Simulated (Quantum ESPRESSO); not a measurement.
**FeAgO2: parallel and opposed starts**

Wanted: the moments of FeAgO2 and the energy of each order that was tried.

Main program and level: Quantum ESPRESSO 7.5; LDA with U = 4.5 eV on Fe d (ortho-atomic projectors); plane waves with GBRV 1.5 LDA potentials, no spin-orbit coupling.

Report form: the programs' logs are mostly left out.

### Step 1. The structure

Symmetry: R-3m, No. 166, trigonal system. Conventional cell: a = 3.039 Å, b = 3.039 Å, c = 18.590 Å, α = 90.00°, β = 90.00°, γ = 120.00°. Nearest to Fe lie 6 O at 2.04 Å. Nearest to Ag lie 2 O at 2.07 Å. Nearest to O lie 3 Fe at 2.04 Å and 1 Ag at 2.07 Å. Farther neighbours and most contacts between anions are not listed.

As a file:

```cif
data_structure
_symmetry_space_group_name_H-M 'P 1'
_symmetry_Int_Tables_number 1
_cell_length_a 6.4403
_cell_length_b 6.4403
_cell_length_c 6.4403
_cell_angle_alpha 27.295
_cell_angle_beta 27.295
_cell_angle_gamma 27.295
_cell_volume 49.57
loop_
_atom_site_label
_atom_site_type_symbol
_atom_site_fract_x
_atom_site_fract_y
_atom_site_fract_z
_atom_site_occupancy
Fe1 Fe 0.50000 0.50000 0.50000 1
Ag2 Ag 0.00000 0.00000 0.00000 1
O3 O 0.11120 0.11120 0.11120 1
O4 O 0.88880 0.88880 0.88880 1
```

The cell comes from the Crystallography Open Database.

### Step 2. Start 1: ferro +

The signs are those of the starting moments on the seeded atoms, the atoms that are given a moment.

File pw.in:

```
&CONTROL
  calculation = 'scf'
  prefix = 'pwscf'
  outdir = './tmp'
  pseudo_dir = './pseudo'
  disk_io = 'nowf'
/
&SYSTEM
  ibrav = 0
  nat = 4
  ntyp = 3
  ecutwfc = 40
  ecutrho = 280
  nbnd = 34
  occupations = 'smearing'
  smearing = 'fd'
  degauss = 0.00367493
  nspin = 2
  starting_magnetization(1) = 0.25
  starting_magnetization(2) = 0
  starting_magnetization(3) = 0
/
&ELECTRONS
  conv_thr = 8d-09
  electron_maxstep = 150
  mixing_beta = 0.3
/
ATOMIC_SPECIES
Fe     55.8450 fe_lda_v1.5.uspp.F.UPF
Ag    107.8682 ag_lda_v1.4.uspp.F.UPF
O      15.9990 o_lda_v1.2.uspp.F.UPF
CELL_PARAMETERS angstrom
   1.5195500000    0.8773126015    6.1966666667
  -1.5195500000    0.8773126015    6.1966666667
   0.0000000000   -1.7546252031    6.1966666667
ATOMIC_POSITIONS crystal
Fe      0.5000000000    0.5000000000    0.5000000000
Ag      0.0000000000    0.0000000000    0.0000000000
O       0.1112000000    0.1112000000    0.1112000000
O       0.8888000000    0.8888000000    0.8888000000
K_POINTS automatic
8 8 8 0 0 0
HUBBARD {ortho-atomic}
U Fe-3d 4.5000
```

On the command line:

```sh
OMP_NUM_THREADS=1 mpirun -n 4 pw.x -nk 4 -in pw.in > pw.out
```

Wall time 91 s (4 MPI ranks of Intel Xeon Platinum 8488C (Sapphire Rapids), shared host); peak memory 0.59 GiB.

Spin moment in the atom's sphere by atom:

| atom | spin moment in the atom's sphere (μB) |
| --- | --- |
| Fe1 | 3.97 |
| Ag2 | 0.04 |
| O3 | 0.29 |
| O4 | 0.29 |

This step gave:

```yaml
smearing_term_ts: 2.32e-6 eV
magnetization: 5 μB
absolute_magnetization: 5.001 μB
final_state: ferromagnetic
```

### Step 3. Run 2, typed as antiferro q=(1/2,1/2,1/2) +−

This order needs a doubled cell of 8 atoms. The wavevector q is in fractions of the reciprocal vectors of the crystal's primitive cell, as the cells of these inputs are built from it; moments change sign between cells as cos(2π q·R).

File pw.in:

```
&CONTROL
  calculation = 'scf'
  prefix = 'pwscf'
  outdir = './tmp'
  pseudo_dir = './pseudo'
  disk_io = 'nowf'
/
&SYSTEM
  ibrav = 0
  nat = 8
  ntyp = 4
  ecutwfc = 40
  ecutrho = 280
  nbnd = 60
  occupations = 'smearing'
  smearing = 'fd'
  degauss = 0.00367493
  nspin = 2
  starting_magnetization(1) = 0.25
  starting_magnetization(2) = -0.25
  starting_magnetization(3) = 0
  starting_magnetization(4) = 0
/
&ELECTRONS
  conv_thr = 1.6d-08
  electron_maxstep = 150
  mixing_beta = 0.3
/
ATOMIC_SPECIES
Fe1    55.8450 fe_lda_v1.5.uspp.F.UPF
Fe2    55.8450 fe_lda_v1.5.uspp.F.UPF
Ag    107.8682 ag_lda_v1.4.uspp.F.UPF
O      15.9990 o_lda_v1.2.uspp.F.UPF
CELL_PARAMETERS angstrom
   3.0391000000    1.7546252030   12.3933333334
   0.0000000000    1.7546252030   12.3933333334
   1.5195500000   -0.8773126016   12.3933333334
ATOMIC_POSITIONS crystal
Fe1     0.7500000000    0.5000000000    0.5000000000
Fe2     0.2500000000    0.5000000000    0.5000000000
Ag      0.0000000000    0.0000000000    0.0000000000
Ag      0.5000000000    0.0000000000    0.0000000000
O       0.9444000000    0.1112000000    0.1112000000
O       0.4444000000    0.1112000000    0.1112000000
O       0.5556000000    0.8888000000    0.8888000000
O       0.0556000000    0.8888000000    0.8888000000
K_POINTS automatic
4 8 8 0 0 0
HUBBARD {ortho-atomic}
U Fe1-3d 4.5000
U Fe2-3d 4.5000
```

Wall time 16 min (4 MPI ranks); peak memory 1.8 GiB.

Spin moment in the atom's sphere by atom:

| atom | spin moment in the atom's sphere (μB) |
| --- | --- |
| Fe1 | 3.96 |
| Fe2 | -3.96 |
| Ag3 | 0.00 |
| Ag4 | 0.00 |
| O5 | -0.28 |
| O6 | 0.28 |
| O7 | -0.28 |
| O8 | 0.28 |

This step gave:

```
smearing term TS       : 5.94e-7 eV
magnetization          : 0 μB
absolute magnetization : 9.832 μB
final state            : antiferromagnetic
```

### Step 4. Start 3: antiferro q=(0,0,1/2) +−

The cell is doubled to 8 atoms to hold this order.

File pw.in:

```
&CONTROL
  calculation = 'scf'
  prefix = 'pwscf'
  outdir = './tmp'
  pseudo_dir = './pseudo'
  disk_io = 'nowf'
/
&SYSTEM
  ibrav = 0
  nat = 8
  ntyp = 4
  ecutwfc = 40
  ecutrho = 280
  nbnd = 60
  occupations = 'smearing'
  smearing = 'fd'
  degauss = 0.00367493
  nspin = 2
  starting_magnetization(1) = 0.25
  starting_magnetization(2) = -0.25
  starting_magnetization(3) = 0
  starting_magnetization(4) = 0
/
&ELECTRONS
  conv_thr = 1.6d-08
  electron_maxstep = 150
  mixing_beta = 0.3
/
ATOMIC_SPECIES
Fe1    55.8450 fe_lda_v1.5.uspp.F.UPF
Fe2    55.8450 fe_lda_v1.5.uspp.F.UPF
Ag    107.8682 ag_lda_v1.4.uspp.F.UPF
O      15.9990 o_lda_v1.2.uspp.F.UPF
CELL_PARAMETERS angstrom
   1.5195500000    0.8773126015    6.1966666667
  -1.5195500000    0.8773126015    6.1966666667
   0.0000000000   -3.5092504062   12.3933333334
ATOMIC_POSITIONS crystal
Fe1     0.5000000000    0.5000000000    0.2500000000
Fe2     0.5000000000    0.5000000000    0.7500000000
Ag      0.0000000000    0.0000000000    0.0000000000
Ag      0.0000000000    0.0000000000    0.5000000000
O       0.1112000000    0.1112000000    0.0556000000
O       0.1112000000    0.1112000000    0.5556000000
O       0.8888000000    0.8888000000    0.4444000000
O       0.8888000000    0.8888000000    0.9444000000
K_POINTS automatic
8 8 4 0 0 0
HUBBARD {ortho-atomic}
U Fe1-3d 4.5000
U Fe2-3d 4.5000
```

Run time: 8.2 min. Hardware: 4 MPI ranks; peak memory 1.3 GiB.

Spin moment in the atom's sphere by atom:

| atom | spin moment in the atom's sphere (μB) |
| --- | --- |
| Fe1 | 3.94 |
| Fe2 | -3.94 |
| Ag3 | 0.00 |
| Ag4 | 0.00 |
| O5 | 0.09 |
| O6 | -0.09 |
| O7 | 0.09 |
| O8 | -0.09 |

This step gave:

| Property | Result |
| --- | --- |
| smearing term TS | 7.61e-7 eV |
| magnetization | 0 μB |
| absolute magnetization | 8.967 μB |
| final state | antiferromagnetic |

### Step 5. Run 4, typed as antiferro q=(0,1/2,1/2) +−

The cell is doubled to 8 atoms to hold this order.

File pw.in:

```
&CONTROL
  calculation = 'scf'
  prefix = 'pwscf'
  outdir = './tmp'
  pseudo_dir = './pseudo'
  disk_io = 'nowf'
/
&SYSTEM
  ibrav = 0
  nat = 8
  ntyp = 4
  ecutwfc = 40
  ecutrho = 280
  nbnd = 60
  occupations = 'smearing'
  smearing = 'fd'
  degauss = 0.00367493
  nspin = 2
  starting_magnetization(1) = 0.25
  starting_magnetization(2) = -0.25
  starting_magnetization(3) = 0
  starting_magnetization(4) = 0
/
&ELECTRONS
  conv_thr = 1.6d-08
  electron_maxstep = 150
  mixing_beta = 0.3
/
ATOMIC_SPECIES
Fe1    55.8450 fe_lda_v1.5.uspp.F.UPF
Fe2    55.8450 fe_lda_v1.5.uspp.F.UPF
Ag    107.8682 ag_lda_v1.4.uspp.F.UPF
O      15.9990 o_lda_v1.2.uspp.F.UPF
CELL_PARAMETERS angstrom
   1.5195500000    0.8773126015    6.1966666667
  -3.0391000000    1.7546252030   12.3933333334
  -1.5195500000   -0.8773126016   12.3933333334
ATOMIC_POSITIONS crystal
Fe1     0.5000000000    0.0000000000    0.5000000000
Fe2     0.5000000000    0.5000000000    0.5000000000
Ag      0.0000000000    0.0000000000    0.0000000000
Ag      0.0000000000    0.5000000000    0.0000000000
O       0.1112000000    0.0000000000    0.1112000000
O       0.1112000000    0.5000000000    0.1112000000
O       0.8888000000    0.0000000000    0.8888000000
O       0.8888000000    0.5000000000    0.8888000000
K_POINTS automatic
8 4 8 0 0 0
HUBBARD {ortho-atomic}
U Fe1-3d 4.5000
U Fe2-3d 4.5000
```

Run time: 15 min. Hardware: 4 MPI ranks; peak memory 1.5 GiB; 59 min of CPU time.

Numbers from this step:

```
smearing term TS       : 8.10e-7 eV
magnetization          : 0 μB
absolute magnetization : 8.987 μB
final state            : antiferromagnetic
largest moment         : 3.943 μB
```

### Step 6. Run 5 (no spin polarisation)

File pw.in:

```
&CONTROL
  calculation = 'scf'
  prefix = 'pwscf'
  outdir = './tmp'
  pseudo_dir = './pseudo'
  disk_io = 'nowf'
/
&SYSTEM
  ibrav = 0
  nat = 4
  ntyp = 3
  ecutwfc = 40
  ecutrho = 280
  nbnd = 32
  occupations = 'smearing'
  smearing = 'fd'
  degauss = 0.00367493
/
&ELECTRONS
  conv_thr = 8d-09
  electron_maxstep = 150
  mixing_beta = 0.3
/
ATOMIC_SPECIES
Fe     55.8450 fe_lda_v1.5.uspp.F.UPF
Ag    107.8682 ag_lda_v1.4.uspp.F.UPF
O      15.9990 o_lda_v1.2.uspp.F.UPF
CELL_PARAMETERS angstrom
   1.5195500000    0.8773126015    6.1966666667
  -1.5195500000    0.8773126015    6.1966666667
   0.0000000000   -1.7546252031    6.1966666667
ATOMIC_POSITIONS crystal
Fe      0.5000000000    0.5000000000    0.5000000000
Ag      0.0000000000    0.0000000000    0.0000000000
O       0.1112000000    0.1112000000    0.1112000000
O       0.8888000000    0.8888000000    0.8888000000
K_POINTS automatic
8 8 8 0 0 0
HUBBARD {ortho-atomic}
U Fe-3d 4.5000
```

Wall time 50 s (4 MPI ranks); peak memory 0.46 GiB; 3.3 min of CPU time.

This step gave:

| Item | Value |
| --- | --- |
| smearing term TS | 0.04235 eV |
| final state | non-magnetic (no spin polarisation) |

### Step 7. Ranking

An order is kept where moments of 0.15 μB or more survive with the typed signs; meshes match where a doubled cell samples the same k points as the first cell.

Orders:

| start | final state | typed order kept | energy over the lowest (meV a seeded atom) | largest site moment (μB) | net moment (μB a cell of the first run) | mesh matched | CPU time (s) |
| --- | --- | --- | --- | --- | --- | --- | --- |
| ferro + | ferromagnetic | yes | 23.35 | 3.968 | 5 | yes | 364 |
| antiferro q=(1/2,1/2,1/2) +- | antiferromagnetic | yes | 16.29 | 3.964 | 0 | yes | 3907 |
| antiferro q=(0,0,1/2) +- | antiferromagnetic | yes | 2.079 | 3.943 | 0 | yes | 1972 |
| antiferro q=(0,1/2,1/2) +- | antiferromagnetic | yes | 0 | 3.943 | 0 | yes | 3538 |
| no spin polarisation | non-magnetic | - | 2203 | 0 | 0 | yes | 198.4 |

### Step 8. Occupations of the corrected shells in the lowest state

Occupations of the Hubbard shells:

| block | type | shell | spin | electrons | occupation numbers |
| --- | --- | --- | --- | --- | --- |
| 1 | Fe1 | 3d | up | 4.972 | 0.992 0.993 0.995 0.996 0.996 |
| 1 | Fe1 | 3d | down | 0.7444 | 0.059 0.076 0.086 0.255 0.268 |
| 2 | Fe2 | 3d | up | 0.7444 | 0.059 0.076 0.086 0.255 0.268 |
| 2 | Fe2 | 3d | down | 4.972 | 0.992 0.993 0.995 0.996 0.996 |

### Step 9. Summary of results

```yaml
lowest_state_found: antiferromagnetic (from antiferro q=(0,1/2,1/2) +-)
largest_site_moment: 3.94 μB
next_state_with_moments: antiferromagnetic, 2.08 meV a seeded atom higher
state_without_moments_under_the_same_u: 2203 meV a seeded atom higher
```

What this shows: The two lowest states lie so close that the mesh, the smearing, the functional or spin–orbit coupling could swap them. Under a U the spinless run pays the Hubbard penalty of a partly filled shell, so its energy overstates what forming the moments gains. This is the lowest of 5 collinear or spinless starts, no proof of the ground state.

[Logs and program files are shortened in this print: banners, set-up blocks, solver, clock and traceback lines can be left out without a mark of their own.]

[Logs are printed without paths, hosts, clocks, repeated set-up lines and the standing remarks that a program may print on its own settings, such as how far it seeks lower states.]

[Hosts, paths, dates, database ids (printed as entryN), source tags and the programs' standing remarks are cut or masked in the printed files.]

[Where a cell is said to come from a database of computed structures, the database is the Materials Project.]
